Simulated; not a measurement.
## CdCl2: complex band structure

How good a tunnel barrier is CdCl2, and along which direction does it leak most?

Calculated with an electronic-structure code; PBE DFT, plane waves, PAW files, in the first sound run; inputs show where later runs differ.

Most raw output is cut from this account.

## (1) The structure

It takes space group P1 (No. 1, triclinic). The conventional cell has a = 4.112 Å, b = 4.115 Å, c = 5.167 Å, α = 89.75°, β = 89.58°, γ = 89.91°. Cd has 4 Cl at 2.49 to 2.50 Å nearest. Nearest to Cl lie 2 Cd at 2.49 to 2.50 Å. Nearest to Cl lie 2 Cd at 2.49 to 2.50 Å. Farther neighbours and most contacts between anions are not listed.

## (2) Band edges

The energy window and the wavevectors of the next steps follow from the band edges, so these are searched first, off the mesh as well.

File input.yaml:

```yaml
crystal:
  lattice:
    - [4.1121126464, 0.0, 0.0]
    - [0.0065582413, 4.1153027394, 0.0]
    - [0.0377306957, 0.0223265888, 5.167053538]
  atoms:
    - { symbol: Cd, position: [0.83487834, 0.15918511, 0.99284558] }
    - { symbol: Cl, position: [0.33037814, 0.16628932, 0.2662426] }
    - { symbol: Cl, position: [0.82063552, 0.66166458, 0.72032984] }
kpoints:
  mp_grid: { grid: [6, 6, 5] }
  band_path: { path: [VBM, CBM], npoints: 30 }
scf:
  occupations: { method: fixed }
hamiltonian:
  xc: pbe
output:
  eigenvalues: true
```

Command:

```
> dft run input.yaml --threads 2 --pin off --max-ram 4096MiB --backend cpu --events-out ev --progress --plain --runs-dir out
```

It took 27 s on 2 threads of Intel Xeon 6975P-C (Granite Rapids), shared host; peak memory 0.48 GiB; 46 s of CPU time.

This step gave:

- free energy: -10416.5904 eV
- Fermi energy: 2.261 eV
- gap on the k-mesh: 2.976 eV
- gap on path: 2.976 eV, by band count; negative where bands overlap
- direct gap on path: 2.976 eV
- edge places on path: 0, 0 1/A along the path

Levels at VBM (eV): -6.61, -6.61, -6.38, -6.27, -6.16, -2.33, -1.38, -1.37, -0.08, 0.00, 0.00, 2.98, 6.08.

The searched edges give 2.98 eV, as on the mesh.

## (3) Decaying states in the gap, plane (010), k-mesh 5×6×6

This step: PBE DFT, plane waves, PAW files; complex bands by layer matching along the plane's normal.

The same crystal is laid in a cell whose first two vectors span the (010) plane (indices of the standard conventional cell, whose axes can be ordered otherwise than in the bulk input). At fixed energy and wavevector in the plane the solver finds all kz, real and complex. A few wavevectors are listed, (0, 0) and (0.5, 0) in units of the plane's reciprocal vectors; the slowest state needn't be among them.

File input.yaml:

```yaml
crystal:
  lattice:
    - [5.1672395287, 0.0, 0.0]
    - [0.0300262587, 4.1120030205, 0.0]
    - [-0.017829272, -0.006428225, 4.1152643223]
  atoms:
    - { symbol: Cd, position: [0.00715442, 0.16512166, 0.15918511] }
    - { symbol: Cl, position: [0.7337574, 0.66962186, 0.16628932] }
    - { symbol: Cl, position: [0.27967016, 0.17936448, 0.66166458] }
kpoints:
  mp_grid: { grid: [5, 6, 6] }
scf:
  occupations: { method: fixed }
hamiltonian:
  xc: pbe
output:
  eigenvalues: true
  transmission:
    leads: [[0, 0]]
    kpoints: [[0.0, 0.0], [0.5, 0.0]]
    e_range: [-1.0, 3.98]
    de: 0.1
```

Wall time 26 s (2 threads); peak memory 0.54 GiB.

Numbers from this step:

| Quantity | Value |
| --- | --- |
| level to which the leads are filled | 1.488 eV from the Fermi level |
| decay constant at the filling level, zone centre | 0.2691 Å⁻¹ |
| decay constant at the filling level, slowest listed point | 0.2691 Å⁻¹ |

K parallel (0, 0); values up to 1.5 1/Å, a degenerate pair printed once or twice; energies at which all values exceed this have no row. The Im kz of the slowest decaying states by energy, zero at the highest filled level on the SCF mesh:

```tsv
energy (eV)	decay 1 (Å⁻¹)	decay 2 (Å⁻¹)	decay 3 (Å⁻¹)	decay 4 (Å⁻¹)
-1.00	0.00826	0.257	1.12	1.29
-0.80	0.194	0.303	1.10	1.30
-0.60	0.256	0.339	1.09	1.30
-0.40	0.225	0.367	1.07	1.25
-0.20	0.389	1.06	1.21	1.32
0.00	0.00222	0.0562	0.183	0.401
0.20	0.153	0.380	0.561	1.03
0.40	0.202	0.436	0.873	1.01
0.60	0.232	0.481	0.918	0.993
0.80	0.251	0.519	0.951	0.974
1.00	0.262	0.553	0.952	0.975
1.20	0.269	0.585	0.928	0.994
1.40	0.270	0.555	0.679	0.898
1.50	0.269	0.553	0.717	0.878
1.70	0.264	0.551	0.813	1.02
1.90	0.255	0.549	0.827	1.03
2.10	0.241	0.547	0.842	1.03
2.30	0.221	0.544	0.858	1.04
2.50	0.193	0.540	0.878	1.04
2.70	0.153	0.534	0.908	1.04
2.90	0.0837	0.528	0.947	0.959
3.10	0.519	0.895	0.962	1.03
3.30	0.510	0.858	0.964	1.03
3.50	0.499	0.829	0.959	1.02
3.70	0.486	0.805	0.951	1.02
3.90	0.472	0.782	0.941	1.01
```

K parallel (0.5, 0); values up to 1.5 1/Å, a degenerate pair printed once or twice; energies at which all values exceed this have no row. The Im kz of the slowest decaying states by energy, zero at the highest filled level on the SCF mesh:

```tsv
energy (eV)	decay 1 (Å⁻¹)	decay 2 (Å⁻¹)	decay 3 (Å⁻¹)	decay 4 (Å⁻¹)
-1.00	0.0379	0.530	0.954	0.990
-0.80	0.0135	0.267	0.482	0.824
-0.50	0.329	0.491	0.623	0.788
-0.30	0.180	0.364	0.694	0.752
0.00	0.426	0.465	0.500	0.596
0.20	0.432	0.567	0.581	0.591
0.50	0.432	0.586	0.648	0.670
0.70	0.432	0.594	0.679	0.706
1.00	0.432	0.605	0.708	0.745
1.20	0.432	0.611	0.719	0.765
1.40	0.430	0.616	0.682	0.771
1.70	0.427	0.622	0.655	0.802
1.90	0.424	0.624	0.639	0.811
2.20	0.417	0.614	0.626	0.822
2.40	0.411	0.595	0.626	0.827
2.70	0.400	0.563	0.624	0.833
2.90	0.391	0.539	0.622	0.837
3.20	0.375	0.496	0.616	0.835
3.40	0.361	0.462	0.611	0.832
3.70	0.336	0.396	0.600	0.825
3.90	0.313	0.334	0.591	0.819
```

At the listed wavevectors the last open channel is at -0.10 eV and the next at +3.00 eV on the grid. At +1.50 eV, the grid energy nearest the filling level (the middle of the gap on the SCF mesh), the slowest state at the listed wavevectors decays with κ = 0.269 Å⁻¹, its amplitude falling by e over 3.7 Å. Through 1 nm of this crystal that state's transmission falls by exp(−2 × 0.269 Å⁻¹ × 10 Å) = 0.0046.

## (4) Decay over the two-dimensional zone, plane (010), k-mesh 5×6×6

The listed points could miss the slowest state, so one energy near mid-gap is solved on a mesh of 10×12.

Changes to input.yaml since step 3:

```diff
@@ -17,6 +17,2 @@
   eigenvalues: true
-  transmission:
-    leads: [[0, 0]]
-    kpoints: [[0.0, 0.0], [0.5, 0.0]]
-    e_range: [-1.0, 3.98]
-    de: 0.1
+  transmission: { leads: [[0, 0]], kmesh: [10, 12], e_range: [1.49, 1.5], de: 0.05 }
```

The job ended after 58 s (2 threads; peak memory 0.6 GiB; 1.7 min of CPU time).

Numbers from this step:

```yaml
least_decay_constant_on_the_mesh: 0.2692 Å⁻¹
```

Slowest decay constant (1/Å; 0 where a channel is open) over k1 and k2. At 1.4900 eV from the Fermi level.

Values, 12 rows by 10 columns:
```
0.343 0.351 0.370 0.391 0.404 0.408 0.404 0.391 0.371 0.351
0.364 0.364 0.368 0.378 0.388 0.392 0.388 0.378 0.369 0.365
0.391 0.385 0.372 0.364 0.363 0.364 0.363 0.365 0.373 0.385
0.414 0.405 0.383 0.355 0.334 0.327 0.334 0.355 0.383 0.405
0.426 0.418 0.393 0.350 0.306 0.288 0.306 0.350 0.393 0.418
0.429 0.422 0.396 0.348 0.293 0.269 0.293 0.348 0.396 0.422
0.426 0.418 0.393 0.350 0.306 0.288 0.306 0.350 0.393 0.418
0.414 0.405 0.383 0.355 0.334 0.327 0.334 0.355 0.383 0.405
0.391 0.385 0.373 0.365 0.363 0.364 0.363 0.364 0.372 0.385
0.364 0.365 0.369 0.378 0.388 0.392 0.388 0.378 0.368 0.364
0.343 0.351 0.371 0.391 0.404 0.408 0.404 0.391 0.370 0.351
0.335 0.347 0.372 0.396 0.410 0.414 0.410 0.396 0.372 0.347
```
Columns: k1 (b1) from -0.5 to 0.4; rows upwards: k2 (b2) from -0.5 to 0.417.

The least value on the mesh is 0.269 Å⁻¹ at +1.49 eV. At that energy the listed points give about 0.269 Å⁻¹ by interpolation, so the mesh holds no clearly slower state.

## (5) Complex bands, plane (001), k-mesh 6×6×5

The same for the (001) plane, at (0, 0) and (0.5, 0), to see how the decay depends on direction.

File input.yaml:

```yaml
crystal:
  lattice:
    - [4.1121126464, 0.0, 0.0]
    - [0.0065582413, 4.1153027394, 0.0]
    - [-0.0377306957, -0.0223265888, 5.167053538]
  atoms:
    - { symbol: Cd, position: [0.16512166, 0.84081489, 0.99284558] }
    - { symbol: Cl, position: [0.66962186, 0.83371068, 0.2662426] }
    - { symbol: Cl, position: [0.17936448, 0.33833542, 0.72032984] }
kpoints:
  mp_grid: { grid: [6, 6, 5] }
scf:
  occupations: { method: fixed }
hamiltonian:
  xc: pbe
output:
  eigenvalues: true
  transmission:
    leads: [[0, 0]]
    kpoints: [[0.0, 0.0], [0.5, 0.0]]
    e_range: [-1.0, 3.98]
    de: 0.1
```

Run time: 18 s. Hardware: 2 threads; peak memory 0.51 GiB; 32 s of CPU time.

This step gave:

- decay constant at the filling level, zone centre: 0.3029 Å⁻¹
- decay constant at the filling level, slowest listed point: 0.3029 Å⁻¹

K parallel (0, 0); values up to 1.5 1/Å, a degenerate pair printed once or twice; energies at which all values exceed this have no row. Table of Im kz of the slowest decaying states by energy, zero at the highest filled level on the SCF mesh:

```tsv
energy (eV)	decay 1 (Å⁻¹)	decay 2 (Å⁻¹)	decay 3 (Å⁻¹)	decay 4 (Å⁻¹)
-1.0000	0.0824	0.0948	0.196	0.858
-0.8000	0.0259	0.189	0.193	0.852
-0.5000	0.159	0.161	0.844	-
-0.3000	0.838	-	-	-
0.0000	0.00364	0.0383	0.112	0.828
0.2000	0.199	0.313	0.316	0.821
0.5000	0.260	0.470	0.473	0.810
0.7000	0.283	0.540	0.543	0.803
1.0000	0.301	0.622	0.626	0.790
1.2000	0.306	0.667	0.671	0.781
1.5000	0.303	0.725	0.731	0.766
1.7000	0.295	0.758	0.761	1.35
2.0000	0.275	0.745	0.806	0.807
2.2000	0.254	0.733	0.833	0.837
2.5000	0.209	0.716	0.874	0.879
2.7000	0.165	0.703	0.901	0.908
3.0000	0.683	0.945	0.957	1.16
3.2000	0.669	0.983	1.01	1.10
3.5000	0.647	1.05	1.06	1.23
3.7000	0.630	1.04	1.05	1.20
```

K parallel (0.5, 0); values up to 1.5 1/Å, a degenerate pair printed once or twice; energies at which all values exceed this have no row. The Im kz of the slowest decaying states by energy, zero at the highest filled level on the SCF mesh:

```tsv
energy (eV)	decay 1 (Å⁻¹)	decay 2 (Å⁻¹)	decay 3 (Å⁻¹)	decay 4 (Å⁻¹)
-1.00	0.0402	0.326	1.32	1.49
-0.80	0.301	1.29	1.45	1.49
-0.60	0.520	1.25	1.32	1.50
-0.40	0.614	1.07	1.26	-
-0.20	0.0895	0.186	0.653	0.847
0.00	0.267	0.706	1.10	1.21
0.20	0.340	0.737	1.17	1.18
0.40	0.376	0.411	0.760	1.16
0.60	0.406	0.466	0.778	1.14
0.80	0.429	0.511	0.792	1.11
1.00	0.448	0.550	0.803	1.09
1.20	0.461	0.583	0.812	1.07
1.40	0.470	0.611	0.818	1.04
1.50	0.474	0.624	0.821	1.03
1.70	0.478	0.647	0.824	1.01
1.90	0.478	0.667	0.827	0.986
2.10	0.476	0.684	0.827	0.965
2.30	0.470	0.698	0.827	0.944
2.50	0.460	0.709	0.825	0.923
2.70	0.448	0.718	0.823	0.903
2.90	0.431	0.724	0.819	0.883
3.10	0.411	0.728	0.814	0.864
3.30	0.385	0.730	0.809	0.845
3.50	0.353	0.731	0.802	0.826
3.70	0.313	0.729	0.795	0.807
3.90	0.259	0.726	0.786	0.788
```

At the listed wavevectors the last open channel is at -0.10 eV and the next at +3.00 eV on the grid. At +1.50 eV, the grid energy nearest the filling level (the middle of the gap on the SCF mesh), the slowest state at the listed wavevectors decays with κ = 0.303 Å⁻¹, its amplitude falling by e over 3.3 Å; the first such run, plane (010), gave 0.269 Å⁻¹.

## (6) Decay over the two-dimensional zone, plane (001), k-mesh 6×6×5

The listed points could miss the slowest state, so one energy near mid-gap is solved on a mesh of 12×12.

Changes to input.yaml since step 5:

```diff
@@ -17,6 +17,2 @@
   eigenvalues: true
-  transmission:
-    leads: [[0, 0]]
-    kpoints: [[0.0, 0.0], [0.5, 0.0]]
-    e_range: [-1.0, 3.98]
-    de: 0.1
+  transmission: { leads: [[0, 0]], kmesh: [12, 12], e_range: [1.49, 1.5], de: 0.05 }
```

Run time: 45 s. Hardware: 2 threads; peak memory 0.49 GiB; 80 s of CPU time.

This step gave:

| Quantity | Value |
| --- | --- |
| least decay constant on the mesh | 0.3032 Å⁻¹ |

Slowest decay constant (1/Å; 0 where a channel is open) over k1 and k2. At 1.4900 eV from the Fermi level.

Ten even steps from '_' (0.303) to '@' (0.687):
```
**##%%@@@@##**##@@@@%%##
##%%##@@@@##**##@@@@##%%
##@@@@##@@##**##@@##@@@@
##@@@@@@%%##**####@@@@@@
**%%######::..::########
==******++..__..++******
**########::..::######%%
##@@@@@@####**##%%@@@@@@
##@@@@##@@##**##@@##@@@@
##%%##@@@@##**##@@@@##%%
**##%%@@@@##**##@@@@%%##
******####**==**####****
```
Columns: k1 (b1) from -0.5 to 0.417; rows upwards: k2 (b2) from -0.5 to 0.417.

The least value on the mesh is 0.303 Å⁻¹ at +1.49 eV. At that energy the listed points give about 0.303 Å⁻¹ by interpolation, so the mesh holds no clearly slower state.

## (7) Decaying states in the gap, plane (100), k-mesh 6×5×6

The same for the (100) plane, at (0, 0) and (0.5, 0), to see how the decay depends on direction.

File input.yaml:

```yaml
crystal:
  lattice:
    - [4.1153079651, 0.0, 0.0]
    - [0.0223866889, 5.1671910341, 0.0]
    - [-0.0065531492, -0.0299981492, 4.1119980039]
  atoms:
    - { symbol: Cd, position: [0.84081489, 0.00715442, 0.83487834] }
    - { symbol: Cl, position: [0.83371068, 0.7337574, 0.33037814] }
    - { symbol: Cl, position: [0.33833542, 0.27967016, 0.82063552] }
kpoints:
  mp_grid: { grid: [6, 5, 6] }
scf:
  occupations: { method: fixed }
hamiltonian:
  xc: pbe
output:
  eigenvalues: true
  transmission:
    leads: [[0, 0]]
    kpoints: [[0.0, 0.0], [0.5, 0.0]]
    e_range: [-1.0, 3.98]
    de: 0.1
```

The job ended after 25 s (2 threads; peak memory 0.58 GiB; 47 s of CPU time).

At the listed wavevectors the last open channel is at -0.10 eV and the next at +3.00 eV on the grid. At +1.50 eV, the grid energy nearest the filling level (the middle of the gap on the SCF mesh), the slowest state at the listed wavevectors decays with κ = 0.270 Å⁻¹, its amplitude falling by e over 3.7 Å; the first such run, plane (010), gave 0.269 Å⁻¹.

## (8) Decay over the two-dimensional zone, plane (100), k-mesh 6×5×6

The listed points could miss the slowest state, so one energy near mid-gap is solved on a mesh of 10×8.

Changes to input.yaml since step 7:

```diff
@@ -17,6 +17,2 @@
   eigenvalues: true
-  transmission:
-    leads: [[0, 0]]
-    kpoints: [[0.0, 0.0], [0.5, 0.0]]
-    e_range: [-1.0, 3.98]
-    de: 0.1
+  transmission: { leads: [[0, 0]], kmesh: [10, 8], e_range: [1.49, 1.5], de: 0.05 }
```

The job ended after 42 s (2 threads; peak memory 0.58 GiB).

Slowest decay constant (1/Å; 0 where a channel is open) over k1 and k2. At 1.4900 eV from the Fermi level.

Ten even steps from '0' (0.270) to '9' (0.429):
```
5567898765
7666666666
8864323468
9874101478
8864323468
7666666666
5567898765
4468999864
```
Columns: k1 (b1) from -0.5 to 0.4; rows upwards: k2 (b2) from -0.5 to 0.375.

The least value on the mesh is 0.270 Å⁻¹ at +1.49 eV. At that energy the listed points give about 0.270 Å⁻¹ by interpolation, so the mesh holds no clearly slower state.

[end of part 1 of 2]

[Logs are printed without paths, hosts, clocks, repeated set-up lines and the standing remarks that a program may print on its own settings, such as how far it seeks lower states.]

[Hosts, paths, dates, database ids (printed as entryN), source tags and the programs' standing remarks are cut or masked in the printed files.]
